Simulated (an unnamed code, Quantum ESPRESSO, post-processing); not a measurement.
# Screening and band shifts of Ti2NCl2 MXene, 1 layer, part 6 of 7

How does Ti2NCl2 MXene, 1 layer respond to a gate-like field without added charge?

Quantum ESPRESSO 7.5; plane-wave DFT, vdW-DF-cx, GBRV ultrasoft pseudopotentials made under PBE; geometry and cross-check by the unnamed code with PAW datasets.

So far. Step 13 (Bands along a path: field 0.4 V/Å): Upper empty bands that drop with the field can be states of the vacuum, held by the sawtooth; they depend on the cell's width. Step 14 (Valence density): The density integrates to 43.000 electrons, as the 43 of the input ask.

## Step 19: Cross-check with the unnamed code: field 0.1 V/Å

As a check, the same structure is run in the unnamed code.

Level of this step: plane-wave DFT, PBE, unnamed-code PAW (unnamed code).

The input, input.yaml:

```yaml
crystal:
  lattice:
    - [3.2339919555, 0.0, 0.0]
    - [-1.6169959778, 2.8007191891, 0.0]
    - [0.0, 0.0, 22.850666233]
  atoms:
    - { symbol: Cl, position: [0.3333333333, 0.6666666667, 0.381890484] }
    - { symbol: Ti, position: [0.6666666667, 0.3333333333, 0.4555058617] }
    - { symbol: "N", position: [0.0, 0.0, 0.5000000013] }
    - { symbol: Ti, position: [0.3333333333, 0.6666666667, 0.5444941386] }
    - { symbol: Cl, position: [0.6666666667, 0.3333333333, 0.6181095144] }
kpoints:
  mp_grid: { grid: [12, 12, 1] }
hamiltonian:
  xc: pbe
scf:
  occupations: { method: fermi_dirac, width: 0.054 }
  convergence: { dr2_threshold: 1.0e-09 }
efield:
  axis: 3
  dipole_correction: true
  ramp_position: 0.97
  ramp_width: 0.04
  amplitude: 0.1
output:
  write_potential: true
  write_density: true
  volumetric_format: npy
```

Run with:

```
dft run input.yaml --threads 4 --pin off --max-ram 8192MiB --backend cpu --events-out ev --progress --plain --runs-dir out
```

Numbers of over 12 decimals in the logs are rounded to 6 here.

Output:

```text
[...]
Crystal: 5 atoms, lattice volume = 206.970 Å³
Basis set: ecut = 420 eV, 4109 PW (Γ)
Bands: 27, of which v1, the nominal top of the filled ones, is band 22 counted from 1 (21 counted from 0)
Symmetry: 6 space group operations
k-points: 19 of 144 (time reversal used)
[...]
SCF iter   1: F=—  HF=-7554.155574 eV  |F-HF|=—  |Δ(HF+E_count)|=         —  Δρ=6.20e-2  dr2=1.62e1  ethr=3.10e-3  p=0.037 e·Å  D=3.22e-2 V/Å  ΔV_dip=-0.74 eV  dr2_dipole=2.09e-4  V_vac-E_F(+/−)=7.71/6.37 eV  ⟨swp⟩=8.3  Hψ=2672  notcnv=0
[...]
SCF iter  11: F=-7550.600558 eV  HF=-7550.600558 eV  |F-HF|=5.73e-11  |Δ(HF+E_count)|=   5.64e-9  Δρ=1.95e-7  dr2=5.04e-11  ethr=2.33e-12  p=0.034 e·Å  D=2.96e-2 V/Å  ΔV_dip=-0.68 eV  dr2_dipole=4.78e-13  V_vac-E_F(+/−)=5.01/3.61 eV  ⟨swp⟩=4.9  Hψ=1823  notcnv=0
SCF 1 converged in 11 iterations: F = -7550.600558 eV  dr2 = 5.04e-11
[...]
WARN: The output density's exchange-correlation potential varies sharply where the density is thin. Do not read a vacuum level from v_tot or v_xc, or from such a field of the output density. On a cell that repeats whose density bears no net charge and no dipole along the vacuum's axis use v_es (v_loc + v_h of the components); under efield.dipole_correction with no amplitude use v_es + v_field, which holds any externa [...]
SCF converged after 11 iterations
Free energy (F): -7550.600558 eV
[...]
Internal energy: -7550.580622 eV  (E = F + TS)
E sigma→0 (E₀):  -7550.590590 eV
Entropy (-TS):   -0.019935 eV (-3.987 meV/atom)
Fermi energy:    1.328548 eV
Dipole field:    D = 0.029594 V/Å  (p = 0.033849 e·Å, saw-weighted, corrected)
Work function:   not extracted (applied field tilts the vacuum); planar V_es + V_field profile in the machine report
[...]
--- Band table (eV; the first three rows and the last of 19) ---
  k-point 0: bands = [... 18 lower, -1.6193, -1.6193, 0.5830, 0.5830, 1.7841, 2.4964, 2.6846, 2.6846, ... 1 higher]
  k-point 1: bands = [... 18 lower, -2.0381, -1.7543, 0.5068, 0.7143, 1.7800, 2.3757, 2.7003, 2.8280, ... 1 higher]
  k-point 2: bands = [... 18 lower, -2.3784, -2.0443, 0.2237, 1.0287, 1.7684, 2.3064, 2.7395, 2.8651, ... 1 higher]
  k-point 18: bands = [... 18 lower, -3.8227, -3.0947, 1.2598, 1.2635, 1.3253, 3.0935, 3.0938, 3.1902, ... 1 higher]
```

Wall time 4.5 s (4 threads of Arm Neoverse V1, shared host); peak memory 0.54 GiB; 17 s of CPU time.

Numbers from this step:

- free energy: -7550.6006 eV
- energy at zero smearing: -7550.5906 eV
- smearing term TS: 0.01994 eV
- Fermi energy: 1.329 eV
- dipole along the normal: 0.03385 e·Å

At 0.1 V/Å the unnamed code's dipole is 0.0338 e Å against 0.0340 from pw.x, under another functional.

## Step 20: The same in the unnamed code: field -0.1 V/Å

input.yaml is the input of step 19 with these lines changed:

```diff
@@ -23,3 +23,3 @@
   ramp_width: 0.04
-  amplitude: 0.1
+  amplitude: -0.1
 output:
```

Output:

```text
[...]
Crystal: 5 atoms, lattice volume = 206.970 Å³
Basis set: ecut = 420 eV, 4109 PW (Γ)
Bands: 27, of which v1, the nominal top of the filled ones, is band 22 counted from 1 (21 counted from 0)
Symmetry: 6 space group operations
k-points: 19 of 144 (time reversal used)
[...]
k-point 0: bands = [... 18 lower, -1.6515, -1.6515, 0.5508, 0.5508, 1.7519, 2.4642, 2.6524, 2.6524, ... 1 higher]
  k-point 1: bands = [... 18 lower, -2.0702, -1.7865, 0.4746, 0.6821, 1.7479, 2.3435, 2.6681, 2.7958, ... 1 higher]
  k-point 2: bands = [... 18 lower, -2.4105, -2.0764, 0.1915, 0.9965, 1.7362, 2.2743, 2.7073, 2.8329, ... 1 higher]
  k-point 18: bands = [... 18 lower, -3.8549, -3.1269, 1.2276, 1.2313, 1.2931, 3.0613, 3.0616, 3.1580, ... 1 higher]
[key lines of the parts left out:]
SCF converged after 11 iterations
Free energy (F): -7550.600558 eV
Fermi energy:    1.296375 eV
Dipole field:    D = -0.029596 V/Å  (p = -0.033851 e·Å, saw-weighted, corrected)
```

Wall time 4.3 s (4 threads); peak memory 0.54 GiB; 16 s of CPU time.

Read from the output:

```
Fermi energy            : 1.296 eV
dipole along the normal : -0.03385 e·Å
```

## Step 21: Dipole against field, the unnamed code

The dipole along the normal, dipole moment by applied field:

```csv
applied field (V/Å),"dipole along the normal, dipole moment (e·Å)"
-0.1000,-0.0339
0.0000,-9.4e-7
0.1000,0.0338
```

## Step 22: Ground state, with K_POINTS = [8, 8, 1] and conv_thr = 1e-10

How much does a setting matter? One run is repeated with a change.

Level of this step: plane-wave DFT, vdW-DF-cx, GBRV ultrasoft pseudopotentials made under PBE (Quantum ESPRESSO 7.5). input_dft overrides the functional of the files.

The input, f1.w0.in:

```
&control
  prefix = 'f1.w0'
  outdir = './out'
  pseudo_dir = './pseudo'
  calculation = 'scf'
  tprnfor = .true.
  tefield = .true.
  dipfield = .true.
/
&system
  ibrav = 0
  nat = 5
  ntyp = 3
  ecutwfc = 40
  ecutrho = 200
  input_dft = 'vdw-df-cx'
  occupations = 'smearing'
  smearing = 'fd'
  degauss = 0.004
  edir = 3
  emaxpos = 0.97
  eopreg = 0.04
  eamp = 0.00194469
/
&electrons
  conv_thr = 1e-10
  mixing_beta = 0.4
  electron_maxstep = 120
  mixing_mode = 'plain'
/
ATOMIC_SPECIES
  Cl  35.4500  cl_pbe_v1.4.uspp.F.UPF
  Ti  47.8670  ti_pbe_v1.4.uspp.F.UPF
  N   14.0070  n_pbe_v1.2.uspp.F.UPF
CELL_PARAMETERS angstrom
  3.23399195550872 0.00000000000000 0.00000000000000
  -1.61699597775436 2.80071918910506 0.00000000000000
  0.00000000000000 0.00000000000000 22.85066623300000
ATOMIC_POSITIONS crystal
  Cl  0.333333333333 0.666666666667 0.381890484017
  Ti  0.666666666667 0.333333333333 0.455505861667
  N   0.000000000000 0.000000000000 0.500000001297
  Ti  0.333333333333 0.666666666667 0.544494138624
  Cl  0.666666666667 0.333333333333 0.618109514396
K_POINTS automatic
  8 8 1 0 0 0
```

Run with:

```
OMP_NUM_THREADS=1 mpirun -n 4 pw.x -nk 4 -in f1.w0.in > f1.w0.out
```

Output:

```text
[banner, memory and clock lines left out]
Program PWSCF v.7.5 starts
[citation notice left out]

[...]
bravais-lattice index     =            0
     lattice parameter (alat)  =       6.1114  a.u.
     unit-cell volume          =    1396.7027 (a.u.)^3
     number of atoms/cell      =            5
     number of atomic types    =            3
     number of electrons       =        43.00
     number of Kohn-Sham states=           26
     kinetic-energy cutoff     =      40.0000  Ry
     charge density cutoff     =     200.0000  Ry
     scf convergence threshold =      1.0E-10
     mixing beta               =       0.4000
     number of iterations used =            8  plain     mixing
     Exchange-correlation= VDW-DF-CX
                           (   1   4  27   0   1   0   0)

[...]
PseudoPot. # 1 for Cl read from file:
     ./pseudo/cl_pbe_v1.4.uspp.F.UPF
     Pseudo is Ultrasoft + core correction, Zval =  7.0
     Generated by new atomic code, or converted to UPF format
     Using radial grid of  909 points,  6 beta functions with:
                l(1) =   0
                l(2) =   0
                l(3) =   1
                l(4) =   1
                l(5) =   2
                l(6) =   2
     Q(r) pseudized with  8 coefficients,  rinner =    1.300   1.300   1.300
                                                       1.300   1.300

     PseudoPot. # 2 for Ti read from file:
     ./pseudo/ti_pbe_v1.4.uspp.F.UPF
     Pseudo is Ultrasoft + core correction, Zval = 12.0
     Generated by new atomic code, or converted to UPF format
     Using radial grid of  851 points,  6 beta functions with:
                l(1) =   0
                l(2) =   0
                l(3) =   1
                l(4) =   1
                l(5) =   2
                l(6) =   2
     Q(r) pseudized with  6 coefficients,  rinner =    1.000   1.000   1.000
                                                       1.000   1.000

     PseudoPot. # 3 for N  read from file:
     ./pseudo/n_pbe_v1.2.uspp.F.UPF
     Pseudo is Ultrasoft + core correction, Zval =  5.0
     Generated by new atomic code, or converted to UPF format
     Using radial grid of  729 points,  4 beta functions with:
                l(1) =   0
                l(2) =   0
                l(3) =   1
                l(4) =   1
     Q(r) pseudized with  8 coefficients,  rinner =    0.900   0.900   0.900

     atomic species   valence    mass     pseudopotential
     Cl                7.00    35.45000     Cl( 1.00)
     Ti               12.00    47.86700     Ti( 1.00)
     N                 5.00    14.00700     N ( 1.00)

     No symmetry found

[...]
number of k points=    34  Fermi-Dirac smearing, width (Ry)=  0.0040
[...]
Dense  grid:    66753 G-vectors     FFT dimensions: (  27,  27, 200)

     Smooth grid:    47849 G-vectors     FFT dimensions: (  25,  25, 180)

     Check: negative core charge=   -0.000002

     Initial potential from superposition of free atoms

     starting charge      40.9999, renormalised to      43.0000

     negative rho (up, down):  3.797E-02 0.000E+00

     %%%%%%%%%%%%%%%%%%%%%%%%%%%%%%%%%%%%%%%%%%%%%%%%%%%%%%%%%%%%%%%%%%%%%%%%
     %                                                                      %
     % You are using vdW-DF, which was implemented by the Thonhauser group. %
     % possible and the two reviews that describe the various versions:     %
     %                                                                      %
     %                                                                      %
     % If you are calculating stress with vdW-DF, please also cite:         %
     %                                                                      %
     %                                                                      %
     %%%%%%%%%%%%%%%%%%%%%%%%%%%%%%%%%%%%%%%%%%%%%%%%%%%%%%%%%%%%%%%%%%%%%%%%

     %%%%%%%%%%%%%%%%%%%%%%%%%%%%%%%%%%%%%%%%%%%%%%%%%%%%%%%%%%%%%%%%%%%%%%%%
     %                                                                      %
     %  vdW-DF NEWS:                                                        %
     %                                                                      %
     %  * vdW-DF3 is now available. DOI: 10.1021/acs.jctc.0c00471           %
     %    use with input_dft = 'vdW-DF3-opt1' or 'vdW-DF3-opt2'             %
     %                                                                      %
     %  * Unscreened and range-separated hybrid vdW-DF-cx functionals       %
     %    DOI: 10.1063/1.4986522 and 10.1088/1361-648X/ac2ad2               %
     %    use with input_dft = 'vdW-DF-cx0'    and 'vdW-DF-ahcx'            %
     %  * Unscreened and range-separated hybrid vdW-DF2-b86r functionals    %
     %    DOI: 10.1063/1.4986522 and DOI: 10.1103/PhysRevX.12.041003        %
     %    use with input_dft = 'vdW-DF2-br0' and 'vdW-DF2-ahbr'             %
     %                                                                      %
     %%%%%%%%%%%%%%%%%%%%%%%%%%%%%%%%%%%%%%%%%%%%%%%%%%%%%%%%%%%%%%%%%%%%%%%%

     Adding external electric field

     Computed dipole along edir(3) :
        Dipole               -0.0000 Ry au,         -0.0000 Debye
        Dipole field         -0.0000 Ry au,

        E field amplitude [Ha a.u.]:  1.9447E-03
        Potential amp.        0.1612 Ry
        Total length         41.4542 bohr

     Starting wfcs are   32 randomized atomic wfcs

     Self-consistent Calculation

     iteration #  1     ecut=    40.00 Ry     beta= 0.40
     Davidson diagonalization with overlap
     ethr =  1.00E-02,  avg # of iterations =  3.0

     negative rho (up, down):  3.488E-02 0.000E+00

     Adding external electric field

     Computed dipole along edir(3) :
        Dipole                0.8251 Ry au,          2.0972 Debye
        Dipole field          0.0074 Ry au,

        E field amplitude [Ha a.u.]:  1.9447E-03
        Potential amp.       -0.4543 Ry
        Total length         41.4542 bohr

     total energy              =    -321.10281462 Ry
     estimated scf accuracy    <       8.95080826 Ry

     iteration #  2     ecut=    40.00 Ry     beta= 0.40
[...]
negative rho (up, down):  3.204E-02 0.000E+00

[...]
Dipole               -3.6526 Ry au,         -9.2840 Debye
[...]
E field amplitude [Ha a.u.]:  1.9447E-03
[...]
total energy              =    -309.71262675 Ry
     estimated scf accuracy    <     297.94911928 Ry

     iteration #  3     ecut=    40.00 Ry     beta= 0.40
[...]
negative rho (up, down):  3.214E-02 0.000E+00

[...]
Dipole               -0.3710 Ry au,         -0.9430 Debye
[...]
E field amplitude [Ha a.u.]:  1.9447E-03
[...]
total energy              =    -316.10038133 Ry
     estimated scf accuracy    <     196.14688562 Ry

     iteration #  4     ecut=    40.00 Ry     beta= 0.40
[...]
negative rho (up, down):  3.303E-02 0.000E+00

[...]
Dipole               -0.0728 Ry au,         -0.1851 Debye
[...]
E field amplitude [Ha a.u.]:  1.9447E-03
[...]
total energy              =    -325.55215125 Ry
     estimated scf accuracy    <       2.88974209 Ry

     iteration #  5     ecut=    40.00 Ry     beta= 0.40
[...]
negative rho (up, down):  3.323E-02 0.000E+00

[...]
Dipole               -0.2295 Ry au,         -0.5832 Debye
[...]
E field amplitude [Ha a.u.]:  1.9447E-03
[...]
total energy              =    -325.71501817 Ry
     estimated scf accuracy    <       2.03032135 Ry

     iteration #  6     ecut=    40.00 Ry     beta= 0.40
[...]
negative rho (up, down):  3.329E-02 0.000E+00

[...]
Dipole               -0.2779 Ry au,         -0.7063 Debye
[...]
E field amplitude [Ha a.u.]:  1.9447E-03
[...]
total energy              =    -325.73279373 Ry
     estimated scf accuracy    <       0.26588938 Ry

[...]
iteration # 34     ecut=    40.00 Ry     beta= 0.40
[...]
negative rho (up, down):  3.499E-02 0.000E+00

[...]
Dipole                0.0643 Ry au,          0.1634 Debye
[...]
E field amplitude [Ha a.u.]:  1.9447E-03
[...]
total energy              =    -325.70570207 Ry
     estimated scf accuracy    <          3.0E-09 Ry

     iteration # 35     ecut=    40.00 Ry     beta= 0.40
[...]
negative rho (up, down):  3.499E-02 0.000E+00

[...]
Dipole                0.0643 Ry au,          0.1634 Debye
[...]
E field amplitude [Ha a.u.]:  1.9447E-03
[...]
total energy              =    -325.70570209 Ry
     estimated scf accuracy    <          1.5E-09 Ry

     iteration # 36     ecut=    40.00 Ry     beta= 0.40
[...]
negative rho (up, down):  3.499E-02 0.000E+00

[...]
Dipole                0.0643 Ry au,          0.1633 Debye
[...]
E field amplitude [Ha a.u.]:  1.9447E-03
[...]
total energy              =    -325.70570207 Ry
     estimated scf accuracy    <          1.1E-10 Ry

     iteration # 37     ecut=    40.00 Ry     beta= 0.40
[...]
negative rho (up, down):  3.499E-02 0.000E+00

[...]
Dipole                0.0643 Ry au,          0.1634 Debye
[...]
E field amplitude [Ha a.u.]:  1.9447E-03
[...]
End of self-consistent calculation

          k = 0.0000 0.0000 0.0000 (  5967 PWs)   bands (ev):

   -56.3781 -56.2577 -32.9676 -32.5662 -32.5662 -32.4986 -32.4549 -32.4549
   -16.3320 -16.1480 -14.3491  -6.0947  -4.5113  -4.2970  -4.2970  -2.9035
    -2.2271  -2.2271  -1.6804  -1.6804   0.4801   0.4801   1.6907   2.4156
     2.6070   2.6071

          k = 0.0000 0.1443 0.0000 (  5955 PWs)   bands (ev):

   -56.3702 -56.2579 -32.9567 -32.6359 -32.5839 -32.4862 -32.4681 -32.4533
   -16.1854 -16.0344 -14.3104  -5.8596  -5.0099  -4.2186  -3.7673  -3.2400
    -2.5798  -2.5332  -2.3524  -1.9564   0.2893   0.7569   1.6822   2.2301
     2.6395   2.7505

[...]
the Fermi energy is     1.2591 ev

!    total energy              =    -325.70570207 Ry
     estimated scf accuracy    <          2.4E-11 Ry
     smearing contrib. (-TS)   =      -0.00072598 Ry
     internal energy E=F+TS    =    -325.70497609 Ry

     The total energy is F=E-TS. E is the sum of the following terms:
     one-electron contribution =   -2851.64683345 Ry
     hartree contribution      =    1428.03659347 Ry
     xc contribution           =     -60.43729854 Ry
     ewald contribution        =    1158.34277529 Ry
     electric field correction =      -0.00021286 Ry

     convergence has been achieved in  37 iterations

     negative rho (up, down):  3.499E-02 0.000E+00

     Forces acting on atoms (cartesian axes, Ry/au):

     atom    1 type  1   force =     0.00000000   -0.00000000    0.00839653
     atom    2 type  2   force =     0.00000001   -0.00000001    0.00190684
     atom    3 type  3   force =     0.00000000   -0.00000000   -0.00025324
     atom    4 type  2   force =    -0.00000001    0.00000001   -0.00044882
     atom    5 type  1   force =    -0.00000000   -0.00000000   -0.00960132

     Total force =     0.012907     Total SCF correction =     0.000027

[...]
```

The changed values were drawn from a wide range, not chosen for quality; the comparison shows what they did here together.

Beside the run it was changed from:

| quantity | this run | unchanged run | difference |
| --- | --- | --- | --- |
| dipole along the normal (e·Å) | 0.03402 | 0.03402 | 0 |
| free energy (eV) | -4431.452 | -4431.435 | -0.017 |
| SCF iterations | 37 | 12 |  |

The free energy moves by -3.4 meV an atom.

This run starts from superposed atoms, the unchanged one from a saved density, so their iteration counts don't compare.

The physical values in this table stay within 0.05 %.

(Part 6 of 7 ends here.)

[Logs are printed without paths, hosts, clocks, repeated set-up lines and the standing remarks that a program may print on its own settings, such as how far it seeks lower states.]

[Hosts, paths, dates, database ids (printed as entryN), source tags and the programs' standing remarks are cut or masked in the printed files.]

[Maps of the electrostatic potential energy from the unnamed code leave out the sawtooth potential of an applied field or a dipole correction, so their vacuum need not be flat; planar profiles and work functions include it.]
